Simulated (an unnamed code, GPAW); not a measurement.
## Cost against accuracy in the optics of Te2Pd (model structure)

How far do the settings move the optical read-outs of Te2Pd (model structure)? The structure is a model built here, which may or may not match a known phase. The cell is first relaxed with the unnamed code.

Program: GPAW 26.7.0. Level of theory: DFT, LDA, plane-wave PAW (GPAW data sets), scalar-relativistic, RPA, optical limit. Results are calculated unless marked as measured.

## Step 1: Starting point

The cell holds 3 atoms: 2 Te and 1 Pd. Cell: a = 3.991 Å, b = 3.991 Å, c = 29.276 Å, α = 90.0°, β = 90.0°, γ = 120.0°. All Ni replaced by Pd in a single layer of NiTe2. Vacuum lies along c. The height across the vacuum is the one that the program set for its solve, not the one typed.

## Step 2: Relaxation

The structure was built or cut out here, so it is relaxed before any spectrum is computed.

This step: DFT, LDA, plane-wave PAW, default files, scalar-relativistic, relaxation (unnamed code).

Input file input.yaml:

```yaml
crystal:
  lattice:
    - [3.9913087489, 2.9e-09, 0.0]
    - [-1.995654377, 3.4565747695, 0.0]
    - [0.0, 0.0, 18.6485]
  atoms:
    - { symbol: Te, position: [0.0, 0.0, 0.57340769] }
    - { symbol: Te, position: [0.6666666667, 0.3333333333, 0.42659231] }
    - { symbol: Pd, position: [0.3333333333, 0.6666666667, 0.5] }
  periodic: [true, true, false]
kpoints:
  mp_grid: { grid: [7, 7, 1] }
scf:
  occupations: { method: fermi_dirac, width: 0.05 }
hamiltonian:
  xc: lda
output:
  forces: true
  stress: true
relax:
  f_tol: 0.02
  max_steps: 50
  cell: {}
```

Run with:

```sh
$ dft run input.yaml --threads 1 --pin off --max-ram 4096MiB --backend cpu --events-out ev --progress --plain --runs-dir out
```

Numbers of over 12 decimals in the logs are rounded to 6 here.

The program printed:

```text
[...]
F+E_penalty+E_count = -20499.53467726 eV   max|allowed force component| = 5.512e-3 eV/Å   (the final SCF, on the basis selected at the relaxed cell)
  cell:  # Å, volume = 390.9625 Å³
    - [3.926884, 2.8750741767105836e-9, 0]
    - [-1.963442, 3.400781, 0]
    - [0, 0, 29.27577322786]
  atoms:
    - { symbol: Te, position: [0, 0, 0.365010] }
    - { symbol: Te, position: [0.666667, 0.333333, 0.271984] }
    - { symbol: Pd, position: [0.333333, 0.666667, 0.318497] }
[key lines of the parts left out:]
SCF converged after 5 iterations
Free energy (F): -20499.534677 eV
Fermi energy:    -4.637427 eV
P = ½ c Tr σ = 0.0047 N/m
```

Run time: 31 s. Hardware: 1 thread of Arm Neoverse V2, shared host; peak memory 0.49 GiB.

With the open boundary the program solves in a cell lengthened to 29.3 Å along the normal; volumes below are of that cell.

The steps of the relaxation:

```csv
step,energy less that of the first step (eV),largest force component (eV/Å),volume (Å³)
1,0.0000,0.4096,403.90
2,0.1030,1.2399,394.65
3,-0.0319,0.0403,395.42
4,-0.0340,0.0241,391.65
5,-0.0341,0.0055,390.96
6*,-0.0335,0.0055,390.96
```

Relaxation steps marked * repeat the geometry before them on a plane-wave basis chosen anew for their cell, so energy and pressure can jump there. Relaxation step 2 was tried and not accepted.

Forces are held to the 12 operations that the run works with; a distortion that breaks them can't arise in this run.

```csv
cell as run,before,after,change
a (Å),3.991,3.927,-1.6 %
b (Å),3.991,3.927,-1.6 %
```

Final coordinates:

```cif
data_structure
_symmetry_space_group_name_H-M 'P 1'
_symmetry_Int_Tables_number 1
_cell_length_a 3.9269
_cell_length_b 3.9269
_cell_length_c 29.2758
_cell_angle_alpha 90.000
_cell_angle_beta 90.000
_cell_angle_gamma 120.000
_cell_volume 390.96
loop_
_atom_site_label
_atom_site_type_symbol
_atom_site_fract_x
_atom_site_fract_y
_atom_site_fract_z
_atom_site_occupancy
Te1 Te 0.00000 0.00000 0.36501 1
Te2 Te 0.66667 0.33333 0.27198 1
Pd3 Pd 0.33333 0.66667 0.31850 1
```

The relaxation ends with a largest force component of 0.0055 eV/Å.

## Step 3: Ground state

The self-consistent density comes first; it also tells whether there is a gap, which decides the occupations and the need for a Drude term.

This step: DFT, LDA, plane-wave PAW (GPAW data sets), scalar-relativistic, ground state (GPAW 26.7.0).

The cell differs from the one that the last finished run ended in (c 29.276 → 18.648 Å).

Input file gs.py:

```python
from ase import Atoms
from ase.dft.bandgap import bandgap
from gpaw import GPAW, PW, FermiDirac

atoms = Atoms(['Te', 'Te', 'Pd'],
              cell=[[3.926883582501, 0.000000002864, 0.000000000000],
                    [-1.963441793731, 3.400780938717, 0.000000000000],
                    [0.000000000000, 0.000000000000, 18.648500000000]],
              scaled_positions=[[1.000000000000, 1.000000000000, 0.573019159500],
                                [0.666666666667, 0.333333333333, 0.426980840500],
                                [0.333333333333, 0.666666666667, 0.500000000000]],
              pbc=[True, True, False])
atoms.calc = GPAW(mode=PW(500), xc='LDA', kpts={'size': (7, 7, 1), 'gamma': True},
                  occupations=FermiDirac(0.05), maxiter=150, txt='gs.txt')
print('energy (eV)', atoms.get_potential_energy())
print('Fermi level (eV)', atoms.calc.get_fermi_level())
print('valence electrons', atoms.calc.get_number_of_electrons())
print('gap (eV)', bandgap(atoms.calc, output=None)[0])
print('direct gap (eV)', bandgap(atoms.calc, direct=True, output=None)[0])
atoms.calc.write('gs.gpw')
```

Run with:

```sh
$ OMP_NUM_THREADS=1 python gs.py
```

The program printed:

```text
__  _  _
 | _ |_)|_||  |
 |__||  | ||/\| - 26.7.0

Versions:
  Python: 3.12.14
  ASE:    3.29.0
  Numpy:  2.5.5
  Scipy:  1.18.1
  Libxc:  7.0.0

Input parameters:
  mode=PW(ecut=500.0),
  kpts=MonkhorstPack(size=(7, 7, 1), gamma=True),
  maxiter=150,
  occupations=Occupations(name='fermi-dirac', width=0.05, fixmagmom=False),
  xc=XC(name='LDA')

Diagonalizing LCAO Hamiltonian
Converting LCAO to pw mode

[...]
|         18 |         3.612 |     0.000 |
|         19 |         3.926 |     0.000 |

Gap: 0.277 eV
Transition (v -> c):
  (s=0, k=0, n=13, [0.00, 0.00, 0.00]) -> (s=0, k=6, n=14, [0.43, 0.29, 0.00])
Direct/indirect transitions are different
Direct gap: 1.026 eV
Transition at: (s=0, k=1, n=13, [0.14, 0.00, 0.00])
vacuum-level: 3.662  # V

--- standard output ---
energy (eV) -13.564411
Fermi level (eV) -0.993024
valence electrons 28.0
gap (eV) 0.277370
direct gap (eV) 1.025780
[key lines of the parts left out:]
Converged in 18 steps
Free energy:     -13.566084
dipole moment: (-7.212470, -15.284970, -0.000539)  # |e|*Ang
```

This step gave:

- energy: -13.56 eV
- Fermi energy: -0.9930 eV
- gap on the k-mesh: 0.2774 eV
- direct gap on the mesh: 1.026 eV
- electrons: 28

There is a gap, 0.28 eV on this mesh (points off the mesh can give less), so no carriers' term is needed.

## Step 4: Bands for the response

At the fixed density, many empty bands are solved on the mesh of the response, since the spectrum sums over them.

This step: DFT, LDA, plane-wave PAW (GPAW data sets), scalar-relativistic, bands at fixed density (GPAW 26.7.0).

Input file nscf.py:

```python
from ase.dft.bandgap import bandgap
from gpaw import GPAW, FermiDirac

calc = GPAW('gs.gpw').fixed_density(kpts={'size': (24, 24, 1), 'gamma': True}, nbands=60, convergence={'bands': 54},
                                    occupations=FermiDirac(0.001), txt='nscf.txt')
print('gap (eV)', bandgap(calc, output=None)[0])
print('direct gap (eV)', bandgap(calc, direct=True, output=None)[0])
print('top band over the Fermi level (eV)', min(calc.get_eigenvalues(kpt=k)[53] for k in range(len(calc.get_ibz_k_points()))) - calc.get_fermi_level())
calc.write('full.gpw', mode='all')
```

Run with:

```sh
$ OMP_NUM_THREADS=1 python nscf.py
```

The program printed:

```text
Diagonalizing LCAO Hamiltonian
Converting LCAO to pw mode
convergence criteria:
- Maximum integral of absolute [eigenst]ate change: 4e-08 eV^2 / valence electron
maximum number of iterations: 150

SCF iterations
|iter     |      energy | eigst |  dens |
|iter:   1||             | +3.56 |       |
|iter:   2||             | +2.18 |       |
|iter:   3||             | +1.29 |       |
[...]
|iter:  25||             | -7.26 |       |
|iter:  26||             | -7.35 |       |
|iter:  27||             | -7.47c|       |
SCF steps: 27
  __  _  _
 | _ |_)|_||  |
 |__||  | ||/\| - 26.7.0

Versions:
  Python: 3.12.14
  ASE:    3.29.0
  Numpy:  2.5.5
  Scipy:  1.18.1
  Libxc:  7.0.0

Input parameters:
  mode=PW(ecut=500.0),
  convergence={'bands': 54},
  gpts=array([21, 21, 98]),
  kpts=MonkhorstPack(size=(24, 24, 1), gamma=True),
  maxiter=150,
  nbands=60,
  occupations=Occupations(name='fermi-dirac', width=0.001, fixmagmom=False),
  parallel={},
  xc=XC(name='LDA')

--- standard output ---
gap (eV) 0.189893
direct gap (eV) 0.608019
top band over the Fermi level (eV) 17.010557
```

This step gave:

```
gap on the k-mesh      : 0.1899 eV
direct gap on the mesh : 0.6080 eV
```

## Step 5: Dielectric function, RPA

Transitions between filled and empty bands, summed over the zone, give the optical response, so mesh, band count and broadening shape it.

The induced potential is part of this response.

This step: DFT, LDA, plane-wave PAW (GPAW data sets), scalar-relativistic, RPA, optical limit (GPAW 26.7.0).

Input file df.py:

```python
from gpaw.response.df import DielectricFunction

df = DielectricFunction('full.gpw', frequencies={'type': 'nonlinear', 'domega0': 0.03, 'omega2': 8},
                        ecut=30,
                        eta=0.15,
                        nbands=54,
                        truncation='2D',
                        txt='df.txt')
for direction in ['x', 'z']:
    df.get_polarizability(xc='RPA', direction=direction, filename=f'df_{direction}.csv')
```

Run with:

```sh
$ OMP_NUM_THREADS=1 python df.py
```

The program printed:

```text
Using integrator: PointIntegrator
NonLinearFrequencyDescriptor(from 0.000 to 70.925 eV, 507 points)
Nonperiodic BCs:  [False False  True]
Using integrator: PointIntegrator
NonLinearFrequencyDescriptor(from 0.000 to 70.925 eV, 507 points)
Nonperiodic BCs:  [False False  True]

Calculating chi0 body with:
    Ground state adapter containing:
    Number of spins: 1
    Number of kpoints: 576
    Number of irreducible kpoints: 61
    Number of completely occupied states: 14
    Number of partially occupied states: 14

    Linear response parametrization:
    q_c: [0.0, 0.0, 0.0]
[...]
Calculating chi0 optical extensions with:
    Ground state adapter containing:
    Number of spins: 1
    Number of kpoints: 576
    Number of irreducible kpoints: 61
    Number of completely occupied states: 14
    Number of partially occupied states: 14

    Linear response parametrization:
    Number of frequency points: 507
    Planewave cutoff: 30.0
    Number of bands: 54
    Number of planewaves: 95
    Broadening (eta): 0.15
Integrating chi0 head and wings.

Symmetries of q_c:
    Direct symmetries (Uq -> q): 6
    Indirect symmetries (TUq -> q): 6
In total 12 allowed symmetries.

61 groups of equivalent kpoints. 89.409722% reduction.

Integral kind: spectral function wings
```

Read-outs, printed or worked out from the files:

| Item | Value |
| --- | --- |
| static polarisability along x | 18.83 Å |
| strongest absorbance peak | 1.108 eV |
| peak absorbance | 13.30 % |

Values under the direct gap are tails of Lorentzian lines. Table of absorbance of the free sheet, E ∥ x by photon energy; read off at these points:

```csv
photon energy (eV),"absorbance of the free sheet, E ∥ x (%)"
0.00,0
0.50,1.93
1.00,12.1
1.11,13.3
1.50,9.72
2.00,8.96
2.50,9.34
3.00,7.86
3.26,9.24
3.50,6.46
4.00,4.40
4.50,5.76
5.00,5.53
5.50,11.1
5.71,12.3
6.00,11.1
6.50,9.99
7.00,9.28
7.50,7.37
8.00,6.25
8.50,5.82
9.00,7.20
9.50,7.01
10.00,8.36
10.50,7.20
11.00,6.16
11.50,6.18
12.00,5.58
12.50,5.03
13.00,5.09
13.50,5.56
14.00,5.58
14.50,5.03
15.00,4.32
15.50,3.99
16.00,3.75
16.50,3.32
```

## Step 6: Tetrahedron sum

Another way to do the sum over the zone.

Changes to df.py since step 5:

```diff
@@ -7,4 +7,5 @@
                         truncation='2D',
+                        integrationmode='tetrahedron integration',
                         txt='df.txt')
-for direction in ['x', 'z']:
+for direction in ['x']:
     df.get_polarizability(xc='RPA', direction=direction, filename=f'df_{direction}.csv')
```

Run with:

```sh
$ OMP_NUM_THREADS=1 python df.py
```

The program printed:

```text
Using integrator: TetrahedronIntegrator
NonLinearFrequencyDescriptor(from 0.000 to 70.925 eV, 507 points)
Nonperiodic BCs:  [False False  True]
Using integrator: TetrahedronIntegrator
NonLinearFrequencyDescriptor(from 0.000 to 70.925 eV, 507 points)
Nonperiodic BCs:  [False False  True]

Calculating chi0 body with:
    Ground state adapter containing:
    Number of spins: 1
    Number of kpoints: 576
    Number of irreducible kpoints: 61
    Number of completely occupied states: 14
    Number of partially occupied states: 14

    Linear response parametrization:
[...]
61 groups of equivalent kpoints. 89.409722% reduction.

Calculating chi0 optical extensions with:
    Ground state adapter containing:
    Number of spins: 1
    Number of kpoints: 576
    Number of irreducible kpoints: 61
    Number of completely occupied states: 14
    Number of partially occupied states: 14

    Linear response parametrization:
    Number of frequency points: 507
    Planewave cutoff: 30.0
    Number of bands: 54
    Number of planewaves: 95
    Broadening (eta): 0.15
Integrating chi0 head and wings.

Symmetries of q_c:
    Direct symmetries (Uq -> q): 6
    Indirect symmetries (TUq -> q): 6
In total 12 allowed symmetries.

61 groups of equivalent kpoints. 89.409722% reduction.
```

This step gave:

| Quantity | Value |
| --- | --- |
| static polarisability along x | 14.65 Å |
| strongest absorbance peak | 1.153 eV |
| peak absorbance | 12.10 % |

The tetrahedron sum gives smoother curves; where it departs from the point sum, at least one of the two isn't converged on this mesh.

The runs together. Table of absorbance of the free sheet by photon energy; read off at these points:

```csv
photon energy (eV),base run (%),tetrahedron sum (%)
0.00,0,0
0.50,1.93,0.776
1.00,12.1,10.5
1.11,13.3,12.0
1.14,13.2,12.1
1.50,9.72,10.2
2.00,8.96,8.49
2.50,9.34,10.2
3.00,7.86,8.55
3.26,9.24,9.98
3.50,6.46,6.77
4.00,4.40,4.30
4.50,5.76,5.91
5.00,5.53,4.74
5.50,11.1,7.87
5.71,12.3,9.83
5.92,11.5,10.5
6.00,11.1,10.3
6.50,9.99,9.25
7.00,9.28,8.63
7.50,7.37,7.45
8.00,6.25,6.04
8.50,5.82,5.67
9.00,7.20,7.19
9.50,7.01,6.72
10.00,8.36,7.36
10.50,7.20,6.78
11.00,6.16,5.95
11.50,6.18,5.95
12.00,5.58,5.42
12.50,5.03,5.21
13.00,5.09,5.38
13.50,5.56,5.56
14.00,5.58,5.58
14.50,5.03,4.76
15.00,4.32,4.05
15.50,3.99,3.86
16.00,3.75,3.55
16.50,3.32,3.15
```

The static polarisability goes from 18.8 to 14.7 Å and the strongest peak goes from 1.11 to 1.15 eV.

[end of part 1 of 2]

[Machine, clock and banner lines and Python warnings are left out of the logs.]

[Logs are printed without paths, hosts, clocks, repeated set-up lines and the standing remarks that a program may print on its own settings, such as how far it seeks lower states.]

[Hosts, paths, dates, database ids (printed as entryN), source tags and the programs' standing remarks are cut or masked in the printed files.]
